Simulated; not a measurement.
## V_K (+1) in a 40-atom cell of KTaO3 (Pm-3m)

Aim: the structure, spin and electronic states of V_K in KTaO3 (Pm-3m) with charge +1. The model is a cell of 40 host atoms with 1 K taken out.

Calculated with an electronic-structure code; plane-wave PAW DFT, LDA; relaxation and single points of a defect supercell at fixed charge in a uniform background.

## (1) Starting point

The cell holds 39 atoms: 8 Ta, 24 O and 7 K. Its edges and angles: a = 7.904 Å, b = 7.904 Å, c = 7.904 Å, α = 90.0°, β = 90.0°, γ = 90.0°. It derives from KTaO3 (space group Pm-3m). Nearest the centre at fractional (0.250, 0.250, 0.250): O2 at 2.79 Å, O3 at 2.79 Å, O4 at 2.79 Å, O22 at 2.79 Å, O23 at 2.79 Å, O7 at 2.79 Å, O33 at 2.79 Å, O9 at 2.79 Å. The cell carries charge +1.

Structure file:

```xyz
39
Lattice="7.9040 0.0000 0.0000 0.0000 7.9040 0.0000 0.0000 0.0000 7.9040" Properties=species:S:1:pos:R:3 pbc="T T T"
Ta    0.0000    0.0000    0.0000
O     0.0000    1.9760    0.0000
O     0.0000    0.0000    1.9760
O     1.9760    0.0000    0.0000
K     1.9760    1.9760    5.9280
Ta    0.0000    0.0000    3.9520
O     0.0000    1.9760    3.9520
O     0.0000    0.0000    5.9280
O     1.9760    0.0000    3.9520
K     1.9760    5.9280    1.9760
Ta    0.0000    3.9520    0.0000
O     0.0000    5.9280    0.0000
O     0.0000    3.9520    1.9760
O     1.9760    3.9520    0.0000
K     1.9760    5.9280    5.9280
Ta    0.0000    3.9520    3.9520
O     0.0000    5.9280    3.9520
O     0.0000    3.9520    5.9280
O     1.9760    3.9520    3.9520
K     5.9280    1.9760    1.9760
Ta    3.9520    0.0000    0.0000
O     3.9520    1.9760    0.0000
O     3.9520    0.0000    1.9760
O     5.9280    0.0000    0.0000
K     5.9280    1.9760    5.9280
Ta    3.9520    0.0000    3.9520
O     3.9520    1.9760    3.9520
O     3.9520    0.0000    5.9280
O     5.9280    0.0000    3.9520
K     5.9280    5.9280    1.9760
Ta    3.9520    3.9520    0.0000
O     3.9520    5.9280    0.0000
O     3.9520    3.9520    1.9760
O     5.9280    3.9520    0.0000
K     5.9280    5.9280    5.9280
Ta    3.9520    3.9520    3.9520
O     3.9520    5.9280    3.9520
O     3.9520    3.9520    5.9280
O     5.9280    3.9520    3.9520
```

Known beforehand: the electronic dielectric constant, 5.45, and the static one, 231.95, computed on the host (DFPT, LDA).

The cell's shortest repeat is 7.9 Å.

The total moment is held at 2 μB.

## (2) Relaxation, LDA

The atoms start from small random displacements, which break the site symmetry. Forces are taken at one point at (¼, ¼, ¼). The cell holds 1 electron fewer than the neutral one, with a uniform background that keeps it neutral on the whole. The moment is locked at 2 μB to get this spin state; other moments, where tried, are runs of their own.

qp1_M2.relax/input.yaml

```yaml
crystal:
  lattice:
    - [3.95197806, 0.0, 0.0]
    - [0.0, 3.95197806, 0.0]
    - [0.0, 0.0, 3.95197806]
  atoms:
    - { symbol: K, position: [0.5, 0.5, 0.5] }
    - { symbol: Ta, position: [0.0, 0.0, 0.0] }
    - { symbol: O, position: [0.0, 0.5, 0.0] }
    - { symbol: O, position: [0.0, 0.0, 0.5] }
    - { symbol: O, position: [0.5, 0.0, 0.0] }
  supercell: [2, 2, 2]
  defects: [{ vacancy: 0 }]
total_charge: 1
basis:
  ecutwfc: 420
  xc_grid: 2
hamiltonian:
  xc: lda
kpoints:
  mp_grid: { grid: [1, 1, 1], shift: [0.25, 0.25, 0.25] }
magnetization:
  spin_polarized: true
  initial_magnetization: 2
  spin_locking: { lock_magnetization: hard }
scf:
  occupations: { method: fixed }
  max_iter: 60
output:
  forces: true
  charged_corrections: { epsilon: 5.45, static_epsilon: 231.95 }
relax:
  f_tol: 0.03
  max_steps: 80
  random_displacement: { seed: 7164 }
checkpoint:
  write: "../qp1_M2.relax.run"
  compress: false
  write_wavefunctions: true
  write_every: 100000
```

Run with:

```bash
dft run input.yaml --threads 2 --pin off --max-ram 3768MiB --backend cpu --events-out ev --progress --plain --runs-dir out
```

Numbers of over 12 decimals in the logs are rounded to 6 here.

The program printed:

```text
[... repeated set-up lines and file paths are left out, and long positions are rounded to six places ...]
Engine: dft, aarch64-unknown-linux-gnu
Pseudopotentials: kind: paw
Pseudopotential: Ta, paw, valence charge 13, recommended cutoff 420 eV (normal), Ta.paw
Pseudopotential: O, paw, valence charge 6, recommended cutoff 420 eV (normal), O.paw
Pseudopotential: K, paw, valence charge 9, recommended cutoff 420 eV (normal), K.paw
Functional definition: SPW92
  exchange = slater_x
  correlation = pw_c
Crystal: 39 atoms, lattice volume = 493.780 Å³
Basis set: ecut = 420 eV, 9771 PW (Γ), exchange–correlation on 108×108×108 points (8 copies of the dense FFT grid, shifted against one another)
Bands: 195, of which v1, the nominal top of the filled ones, is band 155 counted from 1 (154 counted from 0)
Symmetry: 1 space group operations
k-points: 1
Non-local potential: Ta, projectors of the file, l = 0: 3, l = 1: 2, l = 2: 2, l = 3: 1
Non-local potential: O, projectors of the file, l = 0: 2, l = 1: 2, l = 2: 1
Non-local potential: K, projectors of the file, l = 0: 3, l = 1: 2, l = 2: 2
PAW form: soft (Blöchl's): semilocal exchange-correlation on the pseudo side does not see the compensation charge
PAW frozen core: Ta, regenerated for the run's functional, and the local potential with it (the file was generated under x = pbe(κ = 0.804, μ = 0.219515), c = pbe(β = 0.066725))
PAW frozen core: O, regenerated for the run's functional, and the local potential with it (the file was generated under x = pbe(κ = 0.804, μ = 0.219515), c = pbe(β = 0.066725))
PAW frozen core: K, regenerated for the run's functional, and the local potential with it (the file was generated under x = pbe(κ = 0.804, μ = 0.219515), c = pbe(β = 0.066725))
PAW one-centre angular grid: Ta, 590 points (default); XC on 64 Gauss nodes
PAW one-centre angular grid: O, 110 points (default); XC on 64 Gauss nodes
PAW one-centre angular grid: K, 110 points (default); XC on 64 Gauss nodes
Initial density: superposition of atomic densities (chi_scale 0.1, normalization cell, long waves kept (reshape's long-wave potential 0.22 eV rms))
Starting moments: Σ|m| = 2 μB on 39 of 39 sites
Initial wavefunctions: pseudopotential atomic-orbital guess
Functional: x = slater, c = lda
SCF iter   1: F=—  HF=-101321.298921 eV  |F-HF|=—  |Δ(HF+E_count)|=         —  Δρ=3.56e-2 (↑2.84e-2 ↓3.56e-2)  dr2=2.33e1  dr2_m=2.90e-1  M=2.000 μB ∫|m|=2.091 μB  β_m=0.30  ethr=3.10e-3  ⟨swp⟩=5.0  Hψ=1268  notcnv=0  defer=68
preconditioner: auto → Resta (q_TF=auto, 2.525 Å⁻¹)  ε∞=4.6  [insulator: Δε(μ)=0.071 eV  Ē_g=13.404 eV  n_scr=146 (ndim 8)  ℏωp=25.5 eV  f_vac=0.017  ε∞_Penn≈4.6]
spin=Collinear: Resta preconditioning applied to the charge; magnetization (m = ρ↑ − ρ↓) channel mixes plain (no charge-response kernel on spin).
SCF iter   2: F=—  HF=-101317.577624 eV  |F-HF|=—  |Δ(HF+E_count)|=    3.72e0  Δρ=2.42e-2 (↑2.00e-2 ↓2.42e-2)  dr2=1.01e1  dr2_m=1.58e-1  M=2.000 μB ∫|m|=2.168 μB  β_m=0.49  ethr=3.10e-3  ⟨swp⟩=2.0  Hψ=573  notcnv=0  defer=73
SCF iter   3: F=—  HF=-101315.899705 eV  |F-HF|=—  |Δ(HF+E_count)|=    1.68e0  Δρ=3.12e-2 (↑1.17e-2 ↓3.12e-2)  dr2=1.22e1  dr2_m=6.32e-1  M=2.000 μB ∫|m|=2.357 μB  β_m=0.43  ethr=3.10e-3  ⟨swp⟩=2.0  Hψ=578  notcnv=0  defer=72
SCF iter   4: F=—  HF=-101314.480902 eV  |F-HF|=—  |Δ(HF+E_count)|=    1.42e0  Δρ=1.54e-2 (↑5.73e-3 ↓1.54e-2)  dr2=2.19e0  dr2_m=1.93e-1  M=2.000 μB ∫|m|=2.370 μB  β_m=0.40  ethr=3.10e-3  ⟨swp⟩=2.0  Hψ=565  notcnv=0  defer=73
SCF iter   5: F=—  HF=-101314.287786 eV  |F-HF|=—  |Δ(HF+E_count)|=   1.93e-1  Δρ=1.29e-2 (↑3.85e-3 ↓1.29e-2)  dr2=1.62e0  dr2_m=1.58e-1  M=2.000 μB ∫|m|=2.402 μB  β_m=0.40  ethr=7.06e-4  ⟨swp⟩=2.0  Hψ=418  notcnv=0  defer=75
SCF iter   6: F=—  HF=-101314.232002 eV  |F-HF|=—  |Δ(HF+E_count)|=   5.58e-2  Δρ=8.95e-3 (↑3.27e-3 ↓8.95e-3)  dr2=6.80e-1  dr2_m=7.27e-2  M=2.000 μB ∫|m|=2.402 μB  β_m=0.37  ethr=5.22e-4  ⟨swp⟩=2.0  Hψ=338  notcnv=0  defer=75
SCF iter   7: F=—  HF=-101314.182040 eV  |F-HF|=—  |Δ(HF+E_count)|=   5.00e-2  Δρ=6.67e-3 (↑2.18e-3 ↓6.67e-3)  dr2=3.82e-1  dr2_m=4.17e-2  M=2.000 μB ∫|m|=2.417 μB  β_m=0.37  ethr=2.19e-4  ⟨swp⟩=1.5  Hψ=372  notcnv=0  defer=74
SCF iter   8: F=—  HF=-101314.154943 eV  |F-HF|=—  |Δ(HF+E_count)|=   2.71e-2  Δρ=4.71e-3 (↑1.26e-3 ↓4.71e-3)  dr2=1.35e-1  dr2_m=2.29e-2  M=2.000 μB ∫|m|=2.420 μB  β_m=0.38  ethr=1.23e-4  ⟨swp⟩=2.0  Hψ=327  notcnv=0  defer=67
SCF iter   9: F=—  HF=-101314.147797 eV  |F-HF|=—  |Δ(HF+E_count)|=   7.15e-3  Δρ=2.38e-3 (↑7.60e-4 ↓2.38e-3)  dr2=3.96e-2  dr2_m=5.53e-3  M=2.000 μB ∫|m|=2.430 μB  β_m=0.38  ethr=4.34e-5  ⟨swp⟩=1.5  Hψ=372  notcnv=0  defer=66
SCF iter  10: F=—  HF=-101314.145753 eV  |F-HF|=—  |Δ(HF+E_count)|=   2.04e-3  Δρ=1.73e-3 (↑4.14e-4 ↓1.73e-3)  dr2=2.22e-2  dr2_m=3.10e-3  M=2.000 μB ∫|m|=2.432 μB  β_m=0.38  ethr=1.28e-5  ⟨swp⟩=2.0  Hψ=340  notcnv=0  defer=76
SCF iter  11: F=—  HF=-101314.146580 eV  |F-HF|=—  |Δ(HF+E_count)|=   8.28e-4  Δρ=1.27e-3 (↑2.95e-4 ↓1.27e-3)  dr2=8.69e-3  dr2_m=1.74e-3  M=2.000 μB ∫|m|=2.435 μB  β_m=0.44  ethr=7.18e-6  ⟨swp⟩=1.5  Hψ=326  notcnv=0  defer=66
SCF iter  12: F=—  HF=-101314.148011 eV  |F-HF|=—  |Δ(HF+E_count)|=   1.43e-3  Δρ=3.26e-3 (↑2.44e-4 ↓3.26e-3)  dr2=5.46e-2  dr2_m=1.14e-2  M=2.000 μB ∫|m|=2.437 μB  β_m=0.29  ethr=2.80e-6  ⟨swp⟩=2.0  Hψ=358  notcnv=0  defer=69  recentre
SCF iter  13: F=—  HF=-101314.146902 eV  |F-HF|=—  |Δ(HF+E_count)|=   1.11e-3  Δρ=2.02e-3 (↑1.84e-4 ↓2.02e-3)  dr2=1.62e-2  dr2_m=4.49e-3  M=2.000 μB ∫|m|=2.437 μB  β_m=0.24  ethr=2.80e-6  ⟨swp⟩=2.0  Hψ=336  notcnv=0  defer=66
SCF iter  14: F=—  HF=-101314.147033 eV  |F-HF|=—  |Δ(HF+E_count)|=   1.31e-4  Δρ=6.15e-4 (↑1.26e-4 ↓6.15e-4)  dr2=2.48e-3  dr2_m=3.98e-4  M=2.000 μB ∫|m|=2.436 μB  β_m=0.20  ethr=2.80e-6  ⟨swp⟩=1.0  Hψ=324  notcnv=0  defer=69
SCF iter  15: F=—  HF=-101314.147150 eV  |F-HF|=—  |Δ(HF+E_count)|=   1.17e-4  Δρ=3.67e-4 (↑9.58e-5 ↓3.67e-4)  dr2=8.91e-4  dr2_m=1.40e-4  M=2.000 μB ∫|m|=2.435 μB  β_m=0.38  ethr=7.99e-7  ⟨swp⟩=1.0  Hψ=324  notcnv=0  defer=72
SCF iter  16: F=—  HF=-101314.147345 eV  |F-HF|=—  |Δ(HF+E_count)|=   1.95e-4  Δρ=2.14e-4 (↑4.93e-5 ↓2.14e-4)  dr2=2.39e-4  dr2_m=4.73e-5  M=2.000 μB ∫|m|=2.435 μB  β_m=0.39  ethr=2.87e-7  ⟨swp⟩=2.0  Hψ=382  notcnv=0  defer=74
SCF iter  17: F=—  HF=-101314.147408 eV  |F-HF|=—  |Δ(HF+E_count)|=   6.31e-5  Δρ=4.90e-4 (↑4.06e-5 ↓4.90e-4)  dr2=1.08e-3  dr2_m=2.63e-4  M=2.000 μB ∫|m|=2.433 μB  β_m=0.27  ethr=7.71e-8  ⟨swp⟩=2.0  Hψ=438  notcnv=0  defer=75  recentre
[...]
relax step   7: F+E_penalty+E_count = -101315.04532388 eV  Δ(F+E_penalty+E_count) = -6.680e-5 eV  max|allowed force component| = 5.929e-3 eV/Å  Δτ_max = 0.0015 Å  (14 SCF iters, accepted)
NSCF: frozen V_eff on 1 k-points
the band table was solved once a step of the walk had ended and its energy, with any forces and stress, was formed, with the checks that follow a solve (1807 applications of the Hamiltonian). They found nothing against the state; [...]
SCF converged after 14 iterations
Stability checked in part: among states of this total moment the steps that led to this state did not find it unstable. No probe was made; neither looks for a lower state of another moment (fixed_total_moment; see scf.lower_state_search)
Magnetization: 2.0000 μB (156.0000 up, 154.0000 down)
Absolute magnetization: 2.4321 μB (∫|ρ↑−ρ↓|, with the PAW one-centre terms)
Spin contamination: 0.0035 ħ² per cell (⟨S²⟩ above its minimum at these occupations)
Per-site moments (μB) at R_I (Å): [(-0.010185, 0.808355), (0.074759, 0.808355), (0.074829, 0.808396), [... 36 left out ...]
Free energy (F): -101315.045324 eV
Harris-Foulkes:  -101315.045324 eV  (|F-HF|=7.13e-10)
Internal energy: -101315.045324 eV  (E = F + TS)
E sigma→0 (E₀):  -101315.045324 eV
Fermi energy:    7.935395 (↑ 7.789967, ↓ 7.935395) eV
--- Per-component energies (eV) ---
  E_band       = -2151.591125
  E_kinetic    = 8863.029046
  E_local      = -18321.588125  (includes V_loc(G=0)·N_el)
  E_nonlocal   = 1465.461152
  E_hartree    = 6442.517735
  E_xc         = -4395.283275
  E_vxc        = -5001.366210  (∫ρ·V_xc dr)
  E_paw        = -73922.241609  (= ΣΔE_a)
  E_vpaw       = -2042.222039  (= ΣTr[D̂ρ^β])
  E_aug_tail   = 0.059540  (compensation charges beyond the density's cutoff)
  E_ewald      = -21453.199624
  E_core_change = 6.199838  (= ΣΔE_core)
  E_smearing   = -0.000000  (= −TS)
  E_closure    = -0.000000  (closes the sum)
  E_deformation_potential = 18.443385  (in the stress; not in F)
  Σ components = -101315.045324   (vs F -101315.045324, Δ=0.00e0)
--- Forces (eV/Å), atoms counted from 1 ---
  atom   1  Ta     0.00154123    -0.00259933     0.00399818
  atom   2  O     -0.00249623    -0.00126664    -0.00197422
  atom   3  O      0.00051995     0.00131741     0.00048029
  atom   4  O     -0.00176858    -0.00077507     0.00065509
  atom   5  K      0.00125125     0.00015238    -0.00007313
  atom   6  Ta    -0.00484768    -0.00226703    -0.00174508
  atom   7  O      0.00199491     0.00147009     0.00049830
  atom   8  O      0.00154544    -0.00089688    -0.00193339
  atom   9  O     -0.00129245    -0.00022082    -0.00120187
  atom  10  K     -0.00067443    -0.00152856    -0.00106520
  atom  11  Ta     0.00568511     0.00369960    -0.00094596
  atom  12  O     -0.00114616     0.00089836     0.00092863
  atom  13  O     -0.00092140    -0.00085705    -0.00178232
  atom  14  O     -0.00592937    -0.00018534     0.00063074
  atom  15  K      0.00152465    -0.00042107     0.00079167
  atom  16  Ta     0.00008827    -0.00167788     0.00269607
  atom  17  O      0.00090290     0.00382293    -0.00172169
  atom  18  O      0.00123998     0.00093469     0.00078357
  atom  19  O      0.00103975    -0.00036852     0.00025654
  atom  20  K      0.00096360    -0.00104572     0.00047367
  atom  21  Ta     0.00036262    -0.00290221    -0.00196852
  atom  22  O     -0.00020762    -0.00073046    -0.00075420
  atom  23  O     -0.00042184    -0.00089399     0.00100167
  atom  24  O     -0.00091499     0.00006593     0.00000148
  atom  25  K      0.00163292    -0.00027859    -0.00098330
  atom  26  Ta    -0.00002867    -0.00085255    -0.00240572
  atom  27  O      0.00166334     0.00283529     0.00068808
  atom  28  O      0.00037263    -0.00052264     0.00389192
  atom  29  O      0.00214582    -0.00100166    -0.00066523
  atom  30  K      0.00009813     0.00008315    -0.00102563
  atom  31  Ta     0.00437197     0.00427987     0.00131001
  atom  32  O     -0.00107619     0.00201082    -0.00040122
  atom  33  O     -0.00047607     0.00113382     0.00218539
  atom  34  O     -0.00315892    -0.00118217     0.00105615
  atom  35  K     -0.00138151    -0.00075578    -0.00025591
  atom  36  Ta    -0.00408274    -0.00032015    -0.00280040
  atom  37  O      0.00168932     0.00115868     0.00096235
  atom  38  O     -0.00097612    -0.00031474     0.00044967
  atom  39  O      0.00117155    -0.00000032    -0.00003226
  max |Σ_I F_I| component: 4.34e-6 eV/Å
--- Charged-cell corrections in eV (Makov–Payne, q = +1.000 e, ε = 231.950) ---
  F (periodic)     = -101315.045324  (uncorrected; the corrections below are reported, never added to it)
  E_corr1          = +0.011143  (monopole, q²α_M/2εL)
  F Makov-Payne    = -101315.034181  (F + E_corr1; no measured alignment; for a localised charge, not one spread in a band: unchecked)
  no potential alignment in this run, which stands beside a crystal: run the host's input off dft write-host-input, and read the two finished runs by dft place-levels (neither reads a slab, a wire or a sheet, whose cell leaves a vacuum)
--- Band table (eV) ---
  k-point 0 ↑: bands = ["-59.1054", "-59.1053", "-59.1008", "-59.1006", [... 187 left out ...] "16.8978", "16.9591", "16.9759", "17.4935"]
  k-point 0 ↓: bands = ["-59.1147", "-59.1146", "-59.1101", "-59.1099", [... 187 left out ...] "16.9140", "16.9969", "17.0144", "17.5258"]
--- Relaxed structure (7 steps of the walk, 6 accepted, 0 SCFs on fresh bases) ---
  F+E_penalty+E_count = -101315.04532388 eV   max|allowed force component| = 5.929e-3 eV/Å
  atoms:
    - { symbol: Ta, position: [0.001395, 0.002845, 0.000597] }
    - { symbol: O, position: [-0.003442, 0.250677, -0.004501] }
    - { symbol: O, position: [-0.003860, -0.002209, 0.248435] }
    - { symbol: O, position: [0.249245, -0.002372, -0.004369] }
    - { symbol: K, position: [0.249498, 0.250794, 0.748657] }
    - { symbol: Ta, position: [0.001090, 0.002304, 0.497127] }
    - { symbol: O, position: [-0.003166, 0.250878, 0.501094] }
    - { symbol: O, position: [-0.001519, 0.001269, 0.748470] }
    - { symbol: O, position: [0.249424, -0.001479, 0.501047] }
    - { symbol: K, position: [0.249365, 0.750944, 0.248787] }
    - { symbol: Ta, position: [0.000667, 0.499339, 0.000225] }
    - { symbol: O, position: [-0.000212, 0.750697, -0.002339] }
    - { symbol: O, position: [-0.002863, 0.503340, 0.248666] }
    - { symbol: O, position: [0.249482, 0.503451, -0.003905] }
    - { symbol: K, position: [0.249396, 0.751010, 0.748531] }
    - { symbol: Ta, position: [0.001007, 0.499605, 0.497045] }
    - { symbol: O, position: [-0.001335, 0.750868, 0.499496] }
    - { symbol: O, position: [-3.184854204143648e-5, 0.500226, 0.748655] }
    - { symbol: O, position: [0.249657, 0.503858, 0.501966] }
    - { symbol: K, position: [0.749409, 0.251019, 0.248553] }
    - { symbol: Ta, position: [0.497912, 0.002458, 6.36756713548157e-5] }
    - { symbol: O, position: [0.501835, 0.250891, -0.003707] }
    - { symbol: O, position: [0.501959, -0.001613, 0.248653] }
    - { symbol: O, position: [0.749266, 1.2201501954330452e-5, -0.001067] }
    - { symbol: K, position: [0.749286, 0.250907, 0.748796] }
    - { symbol: Ta, position: [0.497915, 0.002444, 0.497385] }
    - { symbol: O, position: [0.502656, 0.251092, 0.501629] }
    - { symbol: O, position: [0.500163, 0.000151, 0.748637] }
    - { symbol: O, position: [0.749412, 0.001445, 0.498104] }
    - { symbol: K, position: [0.749547, 0.750790, 0.248689] }
    - { symbol: Ta, position: [0.497977, 0.499269, 0.000180] }
    - { symbol: O, position: [0.498945, 0.750884, -0.000767] }
    - { symbol: O, position: [0.502445, 0.504122, 0.248860] }
    - { symbol: O, position: [0.749488, 0.501647, -0.002068] }
    - { symbol: K, position: [0.749481, 0.750921, 0.748677] }
    - { symbol: Ta, position: [0.497536, 0.498952, 0.496711] }
    - { symbol: O, position: [0.500284, 0.751064, 0.498325] }
    - { symbol: O, position: [0.499217, 0.501798, 0.748844] }
    - { symbol: O, position: [0.749621, 0.500587, 0.499547] }
```

Wall time 5.6 min (2 threads of Arm Neoverse N1, shared host); peak memory 1.3 GiB; 11 min of CPU time.

Step by step:

```tsv
step	energy less that of the first step (eV)	largest force component (eV/Å)
1	0.0000	1.9048
2	-0.7225	0.5325
3	-0.8945	0.0853
4	-0.8922	0.1316
5	-0.8969	0.0367
6	-0.8979	0.0109
7	-0.8979	0.0059
```

Relaxation step 4 was tried and not accepted.

The atoms that moved most (Å, from the sites as typed, ahead of the random displacement, the mean shift of all atoms taken out):

```tsv
atom	dx	dy	dz	length
O3	-0.026	-0.025	-0.002	0.036
O4	-0.002	-0.026	-0.024	0.035
O19	0.002	0.023	0.026	0.035
O33	0.024	0.026	0.002	0.035
O27	0.025	0.002	0.023	0.035
O2	-0.023	-0.002	-0.025	0.034
O14	0.000	0.020	-0.020	0.029
O7	-0.021	0.000	0.019	0.028
```

The relaxed structure:

```xyz
39
Lattice="7.9040 0.0000 0.0000 0.0000 7.9040 0.0000 0.0000 0.0000 7.9040" Properties=species:S:1:pos:R:3 pbc="T T T"
Ta    0.0110    0.0225    0.0047
O    -0.0272    1.9813   -0.0356
O    -0.0305   -0.0175    1.9636
O     1.9700   -0.0187   -0.0345
K     1.9720    1.9823    5.9174
Ta    0.0086    0.0182    3.9293
O    -0.0250    1.9829    3.9606
O    -0.0120    0.0100    5.9159
O     1.9714   -0.0117    3.9603
K     1.9710    5.9354    1.9664
Ta    0.0053    3.9468    0.0018
O    -0.0017    5.9335   -0.0185
O    -0.0226    3.9784    1.9654
O     1.9719    3.9793   -0.0309
K     1.9712    5.9359    5.9164
Ta    0.0080    3.9489    3.9286
O    -0.0106    5.9348    3.9480
O    -0.0003    3.9538    5.9173
O     1.9733    3.9825    3.9675
K     5.9233    1.9840    1.9646
Ta    3.9355    0.0194    0.0005
O     3.9665    1.9830   -0.0293
O     3.9675   -0.0128    1.9653
O     5.9222    0.0001   -0.0084
K     5.9223    1.9832    5.9184
Ta    3.9355    0.0193    3.9313
O     3.9730    1.9846    3.9649
O     3.9533    0.0012    5.9172
O     5.9233    0.0114    3.9370
K     5.9244    5.9342    1.9656
Ta    3.9360    3.9462    0.0014
O     3.9436    5.9350   -0.0061
O     3.9713    3.9846    1.9670
O     5.9239    3.9650   -0.0163
K     5.9239    5.9352    5.9175
Ta    3.9325    3.9437    3.9260
O     3.9542    5.9364    3.9387
O     3.9458    3.9662    5.9188
O     5.9250    3.9566    3.9484
```

The largest force component ends at 0.0059 eV/Å, within the tolerance of 0.03 eV/Å. The energy fell by 0.90 eV, counted from the randomly displaced start.

Neighbours of the ideal centre at the end:

```tsv
atom	distance (Å)
O9	2.809
O23	2.814
O7	2.818
O27	2.818
O22	2.825
O19	2.827
O3	2.828
O13	2.829
O33	2.831
O4	2.832
O14	2.836
O2	2.839
```

(Part 1 of 2 ends here.)

[Logs are printed without paths, hosts, clocks, repeated set-up lines and the standing remarks that a program may print on its own settings, such as how far it seeks lower states.]

[Hosts, paths, dates, database ids (printed as entryN), source tags and the programs' standing remarks are cut or masked in the printed files.]

[A defect's name tells the site on which it was built; relaxed atoms can leave that site.]

[For some hosts the program warned that the k-mesh of the response run may be too coarse for force constants and the static dielectric constant; such warnings are not shown here.]
